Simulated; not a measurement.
# Band gap of Sb2Se3 (Antimonselite) from density functionals to GW, part 2 of 3

Aim: the gap of Sb2Se3 (Antimonselite) at several levels of theory on one structure, with the time that each takes.

Density functionals, hybrids and G0W0, plane waves, PAW. Known limits of the many-body steps: finite bands, screening cutoff and k mesh; no spin-orbit coupling in G0W0; screening cutoff under 40 eV in some runs.

So far. Step 4 (PBE on the 2×6×2 mesh): Over mesh and path the gap is 0.975 eV, direct, at k = (0.000, 0.000, 0.250). On the 2×6×2 mesh alone the same run gives 1.024 eV, so that mesh misses an edge of PBE: 1.024 − 0.975 = +0.049 eV. PBE against PBEsol: 0.975 − 0.910 = +0.065 eV, with the same mesh, files and cutoff, and both edges at the same k points. Step 5 (PBE+SOC on the 2×6×2 mesh): Over mesh and listed points the gap is 0.880 eV, direct, at k = (0.000, 0.000, 0.250).

In doubt: masses and optical values from hybrid runs of this build are listed as unsure (step 11), which bears on the screening that GW takes from such a start.

## 6. r2SCAN on the 2×6×2 mesh

r2SCAN is a meta-GGA: it depends on the kinetic-energy density as well as on the density and its gradient.

This step: DFT, r2SCAN, plane waves, PAW.

The input, input.yaml:

```yaml
crystal:
  lattice:
    - [11.77, 0.0, 0.0]
    - [0.0, 3.962, 0.0]
    - [0.0, 0.0, 11.62]
  atoms:
    - { symbol: Sb, position: [0.0305, 0.25, 0.328] }
    - { symbol: Sb, position: [0.9695, 0.75, 0.672] }
    - { symbol: Sb, position: [0.4695, 0.75, 0.828] }
    - { symbol: Sb, position: [0.5305, 0.25, 0.172] }
    - { symbol: Sb, position: [0.1478, 0.75, 0.0397] }
    - { symbol: Sb, position: [0.8522, 0.25, 0.9603] }
    - { symbol: Sb, position: [0.3522, 0.25, 0.5397] }
    - { symbol: Sb, position: [0.6478, 0.75, 0.4603] }
    - { symbol: Se, position: [0.0534, 0.25, 0.8732] }
    - { symbol: Se, position: [0.9466, 0.75, 0.1268] }
    - { symbol: Se, position: [0.4466, 0.75, 0.3732] }
    - { symbol: Se, position: [0.5534, 0.25, 0.6268] }
    - { symbol: Se, position: [0.1302, 0.75, 0.4434] }
    - { symbol: Se, position: [0.8698, 0.25, 0.5566] }
    - { symbol: Se, position: [0.3698, 0.25, 0.9434] }
    - { symbol: Se, position: [0.6302, 0.75, 0.0566] }
    - { symbol: Se, position: [0.2132, 0.25, 0.1935] }
    - { symbol: Se, position: [0.7868, 0.75, 0.8065] }
    - { symbol: Se, position: [0.2868, 0.75, 0.6935] }
    - { symbol: Se, position: [0.7132, 0.25, 0.3065] }
kpoints:
  mp_grid: { grid: [2, 6, 2] }
  band_path:
    path:
      - [0.0, 0.0, 0.0]
      - [0.5, 0.0, 0.0]
      - [0.5, 0.5, 0.0]
      - [0.0, 0.5, 0.0]
      - [0.0, 0.0, 0.5]
      - [0.5, 0.0, 0.5]
      - [0.5, 0.5, 0.5]
      - [0.0, 0.5, 0.5]
      - [0.0, 0.0, 0.25]
    npoints: 1
hamiltonian:
  xc: r2scan
scf:
  occupations: { method: fixed }
  n_extra_bands: 10
output:
  eigenvalues: true
  forces: true
  stress: true
```

The run is started by

```bash
dft run input.yaml --threads 32 --pin off --max-ram 82944MiB --backend cuda --events-out ev --progress --plain --runs-dir out --devices 1 --max-vram 78GiB
```

Numbers of over 12 decimals in the logs are rounded to 6 here.

What it wrote:

```text
[...]
GPUs: using 1 of 1 available (devices: 1).
[...]
GPU FFT provider: cuFFT
GPU libraries: cuBLAS 13.8.1, cuFFT 12.4.0, cuSOLVER 12.3.2
[...]
Crystal: 20 atoms, lattice volume = 541.872 Å³
Basis set: ecut = 500 eV, 13747 PW (Γ), exchange–correlation on 360×120×360 points (64 copies of the dense FFT grid, shifted against one another)
[...]
atom  19  Se    -0.05807549     0.00000000     0.11275925
  atom  20  Se     0.05807549     0.00000000    -0.11275925
  max |Σ_I F_I| component: 4.16e-17 eV/Å
--- Stress (GPa, compression-positive) ---
        2.324010       0.000000       0.000000
        0.000000       2.133321       0.000000
        0.000000       0.000000       2.001085
  P = ⅓ Tr σ = 2.1528 GPa (21.528 kbar)
--- Band table (eV; the first three rows and the last of 16) ---
[... rows of the band table ...]
[key lines of the parts left out:]
SCF converged after 8 iterations
Free energy (F): -117736.020196 eV
Fermi energy:    8.233167 eV
```

Elapsed: 2.2 s, on 1 × NVIDIA GB200 (shared by 2 runs) with 32 threads of Arm Neoverse V2, shared host; peak memory 1.8 GiB; 14 s of CPU time.

Numbers from this step:

- pressure: 2.153 GPa
- gap: 1.226 eV
- valence top at: k = (0.000, 0.000, 0.250)
- conduction bottom at: k = (0.000, 0.000, 0.250)
- least direct gap: 1.226 eV

Over mesh and listed points the gap is 1.226 eV, direct, at k = (0.000, 0.000, 0.250). On the 2×6×2 mesh alone the same run gives 1.241 eV, so that mesh misses an edge of r2SCAN: 1.241 − 1.226 = +0.015 eV. r2SCAN against PBE: 1.226 − 0.975 = +0.251 eV. The runs also differ in plane-wave cutoff (420 eV and 500 eV), so how much of this comes from the functional alone is not known.

## 7. HSE06 on the 2×4×2 mesh

HSE06 mixes in a quarter of exact exchange at short range.

This step: DFT, HSE06, plane waves, PAW.

input.yaml: that of step 6 with these lines changed.

```diff
@@ -27,3 +27,3 @@
 kpoints:
-  mp_grid: { grid: [2, 6, 2] }
+  mp_grid: { grid: [2, 4, 2] }
   band_path:
@@ -41,3 +41,3 @@
 hamiltonian:
-  xc: r2scan
+  xc: hse06
 scf:
@@ -47,3 +47 @@
   eigenvalues: true
-  forces: true
-  stress: true
```

What it wrote:

```text
[...]
GPUs: using 1 of 1 available (devices: 1).
[...]
davidson cushion auto → on  (no smearing: the cushion is to keep the highest requested band from converging to the state above it; pin scf.eigensolver.cushion to override)
[...]
GPU FFT provider: cuFFT
GPU libraries: cuBLAS 13.8.1, cuFFT 12.4.0, cuSOLVER 12.3.2
[...]
Crystal: 20 atoms, lattice volume = 541.872 Å³
Basis set: ecut = 420 eV, 10641 PW (Γ)
[...]
Stability not checked: this state was not tested for a lower state beside it, because the functional holds exact exchange (a hybrid, or Hartree-Fock), whose exchange loop this test does not read (fock_operator; see scf.lower_state_search)
Free energy (F): -117560.914399 eV
Frozen-core exchange: fock
[...]
Internal energy: -117560.914399 eV  (E = F + TS)
E sigma→0 (E₀):  -117560.914399 eV
Fermi energy:    8.065364 eV
[...]
--- Band table (eV; the first three rows and the last of 12) ---
[... rows of the band table ...]
```

Wall time 29 s (1 × NVIDIA GB200 (shared by 2 runs) with 32 threads); peak memory 4.3 GiB; 8.5 min of CPU time.

This step gave:

| Item | Value |
| --- | --- |
| gap | 1.492 eV |
| valence top at | Γ |
| conduction bottom at | k = (0.000, 0.000, 0.250) |
| least direct gap | 1.497 eV |
| exact-exchange fraction | 0.25 |

Over mesh and listed points the gap is 1.492 eV, from k = Γ to k = (0.000, 0.000, 0.250). The least direct gap found is 1.497 eV, at k = (0.000, 0.000, 0.250). On the 2×4×2 mesh alone the same run gives 1.506 eV, so that mesh misses an edge of HSE06: 1.506 − 1.492 = +0.014 eV. HSE06 against PBE: 1.492 − 0.975 = +0.517 eV. The runs also differ in mesh (2×6×2 and 2×4×2), and the valence top lies at another k point, so how much of this comes from the functional alone is not known.

## 8. PBE0 on the 2×4×2 mesh

PBE0 mixes in a quarter of exact exchange at all distances.

This step: DFT, PBE0, plane waves, PAW.

input.yaml: that of step 7 with these lines changed.

```diff
@@ -41,3 +41,3 @@
 hamiltonian:
-  xc: hse06
+  xc: pbe0
 scf:
```

What it wrote:

```text
[...]
GPUs: using 1 of 1 available (devices: 1).
[...]
GPU FFT provider: cuFFT
GPU libraries: cuBLAS 13.8.1, cuFFT 12.4.0, cuSOLVER 12.3.2
[...]
Crystal: 20 atoms, lattice volume = 541.872 Å³
Basis set: ecut = 420 eV, 10641 PW (Γ)
Bands: 166, of which v1, the nominal top of the filled ones, is band 156 counted from 1 (155 counted from 0)
Symmetry: 8 space group operations
[...]
k-points: 12 of 16
[...]
SCF iter   6: F=-117553.597630 eV  HF=-117553.597630 eV  |F-HF|=3.27e-8  |Δ(HF+E_count)|=   1.92e-7  Δρ=1.52e-6  dr2=3.41e-8  ethr=1.04e-11  ⟨swp⟩=3.3  Hψ=9285  notcnv=0
SCF 3 converged in 6 iterations: F = -117553.597630 eV  dr2 = 3.41e-8
[...]
Free energy (F): -117553.597625 eV
Frozen-core exchange: fock
[...]
Internal energy: -117553.597625 eV  (E = F + TS)
E sigma→0 (E₀):  -117553.597625 eV
Fermi energy:    7.784955 eV
[...]
--- Band table (eV; the first three rows and the last of 12) ---
[... rows of the band table ...]
```

The job ended after 35 s (1 × NVIDIA GB200 (shared by 2 runs) with 32 threads; peak memory 4.2 GiB).

Numbers from this step:

```
gap                     : 2.043 eV
valence top at          : k = (0.000, 0.000, 0.250)
conduction bottom at    : k = (0.000, 0.000, 0.250)
least direct gap        : 2.043 eV
exact-exchange fraction : 0.25
```

Over mesh and listed points the gap is 2.043 eV, direct, at k = (0.000, 0.000, 0.250). On the 2×4×2 mesh alone the same run gives 2.079 eV, so that mesh misses an edge of PBE0: 2.079 − 2.043 = +0.036 eV. PBE0 against HSE06: 2.043 − 1.492 = +0.551 eV. Mesh, set of files and cutoff are the same, but the valence top lies at another k point, so this need not be the shift of one pair of states.

## 9. DDH-PBE0 on the 2×4×2 mesh

The input asks for a share of exact exchange of one over the crystal's ε∞, which the program works out first.

This step: DFT, dielectric-dependent PBE0 (fraction 1/eps_inf of PBE), plane waves, PAW.

input.yaml: that of step 8 with these lines changed.

```diff
@@ -26,2 +26,3 @@
     - { symbol: Se, position: [0.7132, 0.25, 0.3065] }
+  host: atoms
 kpoints:
@@ -41,3 +42,6 @@
 hamiltonian:
-  xc: pbe0
+  xc:
+    exchange: pbe
+    correlation: pbe
+    exx: { coeff: inverse_dielectric }
 scf:
```

What it wrote:

```text
[...]
the fraction of exact exchange is that of a crystal of Sb8Se12
GPUs: using 1 of 1 available (devices: 1).
[...]
a weight of exact exchange comes from the crystal, and the text's number only plans the run
Solving k-mesh 2×4×2 for the fraction of exact exchange
[...]
SCF iter   3: F=-117519.616452 eV  HF=-117519.616452 eV  |F-HF|=3.84e-9  |Δ(HF+E_count)|=   2.39e-8  Δρ=1.14e-6  dr2=1.71e-8  ethr=2.39e-11  ⟨swp⟩=3.1  Hψ=5166  notcnv=0
SCF 3 converged in 3 iterations: F = -117519.616452 eV  dr2 = 1.71e-8
[...]
Free energy (F): -117519.616453 eV
Frozen-core exchange: fock
[...]
Internal energy: -117519.616453 eV  (E = F + TS)
E sigma→0 (E₀):  -117519.616453 eV
Fermi energy:    8.258809 eV
[...]
--- Band table (eV; the first three rows and the last of 12) ---
[... rows of the band table ...]
```

It took 63 s on 1 × NVIDIA GB200 (shared by 2 runs) with 32 threads; peak memory 20 GiB.

Numbers from this step:

| Quantity | Value |
| --- | --- |
| gap | 1.204 eV |
| valence top at | k = (0.000, 0.000, 0.250) |
| conduction bottom at | k = (0.000, 0.000, 0.250) |
| least direct gap | 1.204 eV |
| exact-exchange fraction | 0.05706 |

Over mesh and listed points the gap is 1.204 eV, direct, at k = (0.000, 0.000, 0.250). On the 2×4×2 mesh alone the same run gives 1.265 eV, so that mesh misses an edge of DDH-PBE0: 1.265 − 1.204 = +0.061 eV. DDH-PBE0 against PBE0: 1.204 − 2.043 = −0.839 eV, with the same mesh, files and cutoff, and both edges at the same k points.

## 10. G0W0@PBE, 2×4×2 mesh, 1419 empty bands, screening to 110 eV

G0W0 replaces the xc potential by a self-energy built once from the orbitals of the start. Levels are corrected in the window of bands that the input names, at points of the mesh.

This step: G0W0 on PBE, plane waves, PAW.

input.yaml: that of step 9 with these lines changed.

```diff
@@ -26,26 +26,13 @@
     - { symbol: Se, position: [0.7132, 0.25, 0.3065] }
-  host: atoms
 kpoints:
   mp_grid: { grid: [2, 4, 2] }
-  band_path:
-    path:
-      - [0.0, 0.0, 0.0]
-      - [0.5, 0.0, 0.0]
-      - [0.5, 0.5, 0.0]
-      - [0.0, 0.5, 0.0]
-      - [0.0, 0.0, 0.5]
-      - [0.5, 0.0, 0.5]
-      - [0.5, 0.5, 0.5]
-      - [0.0, 0.5, 0.5]
-      - [0.0, 0.0, 0.25]
-    npoints: 1
 hamiltonian:
-  xc:
-    exchange: pbe
-    correlation: pbe
-    exx: { coeff: inverse_dielectric }
+  xc: pbe
 scf:
   occupations: { method: fixed }
-  n_extra_bands: 10
-output:
-  eigenvalues: true
+gw:
+  n_empty_bands: 1419
+  ecut_chi: 110.0
+  qp_bands: [v2, c2]
+  qp_kpoints: band_edges
+  screening: { model: contour_deformation }
```

What it wrote:

```text
GPUs: using 1 of 1 available (devices: 1).
[...]
GPU FFT provider: cuFFT
GPU libraries: cuBLAS 13.8.1, cuFFT 12.4.0, cuSOLVER 12.3.2
[...]
Crystal: 20 atoms, lattice volume = 541.872 Å³
Basis set: ecut = 420 eV, 10641 PW (Γ)
Bands: 188, of which v1, the nominal top of the filled ones, is band 156 counted from 1 (155 counted from 0)
Symmetry: 8 space group operations
[...]
k-points: 12 of 16
[...]
1   158      9.4348   -10.0071    -3.1925   -13.2115  0.7653     9.4468     9.4468  root
[...]
10   155      7.9497   -16.4844     1.3779   -14.7253  0.7365     7.5650     7.5686  root
    10   156      7.9497   -16.4844     1.3779   -14.7253  0.7365     7.5650     7.5686  root
    10   157     10.3136    -9.7693    -3.4959   -13.3144  0.7597    10.3629    10.3628  root
    10   158     10.3136    -9.7693    -3.4959   -13.3144  0.7597    10.3629    10.3628  root
[key lines of the parts left out:]
SCF converged after 8 iterations
Free energy (F): -117509.738122 eV
Fermi energy:    8.405771 eV
```

The job ended after 1.9 min (1 × NVIDIA GB200 (shared by 2 runs) with 32 threads; peak memory 8.8 GiB).

This step gave:

| Quantity | Value |
| --- | --- |
| bands summed | 1575 |
| RPA ε∞ on this mesh (eigenvalues) | 11.72, 17.69, 18.45 |
| plane waves in the screening matrix | 1449 |
| G0W0 gap over the corrected points | 1.371 eV |
| k of the valence top | 0, 0, 0 |
| k of the conduction bottom | 0, 0, -0.5 |
| starting gap on the mesh | 1.029 eV |
| Z at the valence top | 0.7477 |
| Z at the conduction bottom | 0.7653 |
| least direct G0W0 gap over the corrected points | 1.431 eV |

Over 11 of 12 irreducible mesh points the G0W0 gap is 1.371 eV, from k = Γ to k = (0.000, 0.000, -0.500). The PBE gap of this run on the mesh is 1.029 eV. Other states bound it: the two that bound the G0W0 gap lie 1.092 eV apart in PBE, so state for state the correction is 1.371 − 1.092 = +0.279 eV, while gap against gap it is 1.371 − 1.029 = +0.342 eV.

## 11. G0W0@HSE06, 2×4×2 mesh, 659 empty bands, screening to 66 eV

This step: G0W0 on HSE06, plane waves, PAW.

input.yaml: that of step 10 with these lines changed.

```diff
@@ -29,3 +29,3 @@
 hamiltonian:
-  xc: pbe
+  xc: hse06
 scf:
@@ -33,4 +33,4 @@
 gw:
-  n_empty_bands: 1419
-  ecut_chi: 110.0
+  n_empty_bands: 659
+  ecut_chi: 66
   qp_bands: [v2, c2]
```

What it wrote:

```text
GPUs: using 1 of 1 available (devices: 1).
[...]
Crystal: 20 atoms, lattice volume = 541.872 Å³
Basis set: ecut = 420 eV, 10641 PW (Γ)
Bands: 188, of which v1, the nominal top of the filled ones, is band 156 counted from 1 (155 counted from 0)
Symmetry: 8 space group operations
[...]
k-points: 12 of 16
[...]
1   156      7.9325   -16.5879     1.2670   -15.5317  0.7738     8.1427     8.1432  root
     1   157      9.5716    -9.5745    -3.0559   -12.8282  0.7921     9.7699     9.7694  root
     1   158      9.5716    -9.5745    -3.0559   -12.8282  0.7921     9.7699     9.7694  root
[...]
9   155      7.6578   -16.7229     1.4711   -15.4590  0.7709     7.8644     7.8650  root
     9   156      7.6578   -16.7229     1.4711   -15.4590  0.7709     7.8644     7.8650  root
     9   157     10.3418    -9.5192    -3.2267   -12.9554  0.7879    10.5518    10.5513  root
     9   158     10.3418    -9.5192    -3.2267   -12.9554  0.7879    10.5518    10.5513  root
```

Run time: 2.5 min. Hardware: 1 × NVIDIA GB200 (shared by 2 runs) with 32 threads; peak memory 6.9 GiB; 10 min of CPU time.

This step gave:

| Property | Result |
| --- | --- |
| bands summed | 815 |
| RPA ε∞ on this mesh (eigenvalues) | 8.661, 12.88, 13.25 |
| plane waves in the screening matrix | 665 |
| G0W0 gap over the corrected points | 1.489 eV |
| k of the valence top | 0, 0, 0 |
| k of the conduction bottom | 0, 0, -0.5 |
| starting gap on the mesh | 1.506 eV |
| Z at the valence top | 0.7787 |
| Z at the conduction bottom | 0.7921 |
| least direct G0W0 gap over the corrected points | 1.533 eV |

Over 10 of 12 irreducible mesh points the G0W0 gap is 1.489 eV, from k = Γ to k = (0.000, 0.000, -0.500). The HSE06 gap of this run on the mesh is 1.506 eV. The two states that bound the G0W0 gap lie that far apart at the start, so the correction of the gap is 1.489 − 1.506 = −0.017 eV. G0W0@HSE06 against G0W0@PBE with 815 bands (a further run, in the table below): 1.489 − 1.315 = +0.174 eV, with the same mesh, files and cutoffs, and both edges at the same k points.

## 12. G0W0@PBEsol, 2×4×2 mesh, 659 empty bands, screening to 66 eV

This step: G0W0 on PBEsol, plane waves, PAW.

input.yaml: that of step 11 with these lines changed.

```diff
@@ -29,3 +29,3 @@
 hamiltonian:
-  xc: hse06
+  xc: pbesol
 scf:
```

What it wrote:

```text
GPUs: using 1 of 1 available (devices: 1).
[...]
GPU FFT provider: cuFFT
GPU libraries: cuBLAS 13.8.1, cuFFT 12.4.0, cuSOLVER 12.3.2
[...]
Crystal: 20 atoms, lattice volume = 541.872 Å³
Basis set: ecut = 420 eV, 10641 PW (Γ)
Bands: 188, of which v1, the nominal top of the filled ones, is band 156 counted from 1 (155 counted from 0)
Symmetry: 8 space group operations
[...]
k-points: 12 of 16
[...]
1   158      9.2387   -10.0413    -2.9691   -13.3703  0.7661     9.6006     9.5985  root
[...]
11   155      7.4664   -16.3230     1.7615   -14.4980  0.7326     7.4028     7.4030  root
    11   156      7.4664   -16.3230     1.7615   -14.4980  0.7326     7.4028     7.4030  root
    11   157      9.9621    -9.4708    -3.2612   -13.0898  0.7642    10.3224    10.3199  root
    11   158      9.9621    -9.4708    -3.2612   -13.0898  0.7642    10.3224    10.3199  root
[key lines of the parts left out:]
SCF converged after 8 iterations
Free energy (F): -116360.220845 eV
Fermi energy:    8.262729 eV
```

Wall time 46 s (1 × NVIDIA GB200 (shared by 2 runs) with 32 threads); peak memory 4.6 GiB; 2 min of CPU time.

Numbers from this step:

| Item | Value |
| --- | --- |
| bands summed | 815 |
| RPA ε∞ on this mesh (eigenvalues) | 12.38, 18.61, 19.39 |
| plane waves in the screening matrix | 665 |
| G0W0 gap over the corrected points | 1.302 eV |
| k of the valence top | 0, 0, 0 |
| k of the conduction bottom | 0, 0, -0.5 |
| starting gap on the mesh | 0.9759 eV |
| Z at the valence top | 0.7497 |
| Z at the conduction bottom | 0.7661 |
| least direct G0W0 gap over the corrected points | 1.358 eV |

Over all 12 irreducible mesh points the G0W0 gap is 1.302 eV, from k = Γ to k = (0.000, 0.000, -0.500). The PBEsol gap of this run on the mesh is 0.976 eV. Other states bound it: the two that bound the G0W0 gap lie 1.047 eV apart in PBEsol, so state for state the correction is 1.302 − 1.047 = +0.255 eV, while gap against gap it is 1.302 − 0.976 = +0.326 eV. G0W0@PBEsol against G0W0@HSE06 with 815 bands: 1.302 − 1.489 = −0.187 eV, with the same mesh, files and cutoffs, and both edges at the same k points.

[end of part 2 of 3]

[Paths, hosts, dates, memory and timing lines, banners, echoed tables and standing remarks are left out of the program output.]

[Logs are printed without paths, hosts, clocks, repeated set-up lines and the standing remarks that a program may print on its own settings, such as how far it seeks lower states.]

[Runs of the session that timed out or met a known fault of the program may be left out.]

[Cells called generated may have been cut or substituted from an entry of the Crystallography Open Database or the Materials Project.]

[Hosts, paths, dates, database ids (printed as entryN), source tags and the programs' standing remarks are cut or masked in the printed files.]

[Where an RPA ε∞ is given, it is that of the G0W0 mesh and is not shown converged in it. Names of k-points follow the symmetry that the program found, which can be lower than the space group named. Band edges on a path are those of the sampled points; other points can move an edge, and change direct to indirect where valleys lie close.]

[Hybrid gaps are those of their k-mesh and are not shown converged in it.]
